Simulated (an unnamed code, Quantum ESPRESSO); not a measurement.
## MoS2 (001), 2H: a film clamped to its substrate

A thin film takes the in-plane lattice of its substrate and is free along the normal. How do the free axis and the stress follow the misfit? The strained cell has c along the film normal; unstrained it is a = 3.1498 Å, b = 3.1498 Å, c = 12.0883 Å, α = 90.00°, β = 90.00°, γ = 120.00°, with 6 atoms.

Calculated with Quantum ESPRESSO 7.5, PBE-D3(BJ), PseudoDojo 0.4.1 norm-conserving potentials, cutoff 1170 eV, Fermi–Dirac smearing 0.02 eV, k-mesh 10×10×3, no spin polarisation, no spin-orbit coupling.

Relaxed positions at 0 %:

```csv
atom,x,y,z
Mo,0.3333,0.6667,0.2500
Mo,0.6667,0.3333,0.7500
S,0.3333,0.6667,0.6204
S,0.6667,0.3333,0.1204
S,0.3333,0.6667,0.8796
S,0.6667,0.3333,0.3796
```

```csv
ε∥ (%),a (Å),c (Å),ε⊥ (%),"σ (GPa, tension positive)"
−3,3.0553,12.2163,1.058,−9.46
−2,3.0868,12.1724,0.696,−6.08
−1,3.1183,12.1294,0.340,−2.92
0,3.1498,12.0883,0.000,0.00
1,3.1813,12.0486,−0.329,2.73
3,3.2443,11.9722,−0.961,7.62
```

**Question.** A film of this kind shows the reflection with d = c/8 at 2θ = 61.743° (Cu Kα1, λ = 1.5406 Å). What are its in-plane strain and stress?

Least squares with y = y0 + y1 ε + y2 ε² (ε in %) gives ε⊥ = 0.000 + (−0.3364) ε + (0.0054) ε² and σ = 0.01 + (2.843) ε + (−0.103) ε² GPa. The linear terms put the ratio of free to applied strain at −0.336 and the biaxial modulus at 284 GPa.

Bragg's law gives c = 8λ/(2 sin θ) = 12.0098 Å, so ε⊥ = −0.649 %. Solving the quadratic for the root near zero gives ε∥ = 1.99 % and σ = 5.27 GPa. The run was made at +2 % and its stress is 5.26 GPa.

With c as the unique axis, zero normal stress gives ε⊥/ε∥ = −2C13/C33 for relaxed atoms, so 2C13/C33 is about 0.34.

The negative ε² term means that the crystal stiffens in compression and softens in tension.

The same fit over all rows at other levels or in other programs gives the strain ratio = −0.341 with PBE-D3(BJ) (unnamed code) and −0.341 with PBE-D3(BJ) (Quantum ESPRESSO, GBRV).

Wall times in the study that this comes from, which may hold more runs than are used here (PBE-D3(BJ), MoS2, 6 atoms, k-mesh 10×10×3), on shared hosts:

| program | run | cutoff | hardware | runs | wall time |
| --- | --- | --- | --- | --- | --- |
| unnamed code | cell relaxation | 600 eV | 4 threads of Arm Neoverse N1 | 1 | 26 s |
| unnamed code | cell relaxation and bands | 600 eV | 4 threads of Arm Neoverse N1 | 7 | 17 to 41 s each |

[Logs are printed without paths, hosts, clocks, repeated set-up lines and the standing remarks that a program may print on its own settings, such as how far it seeks lower states.]
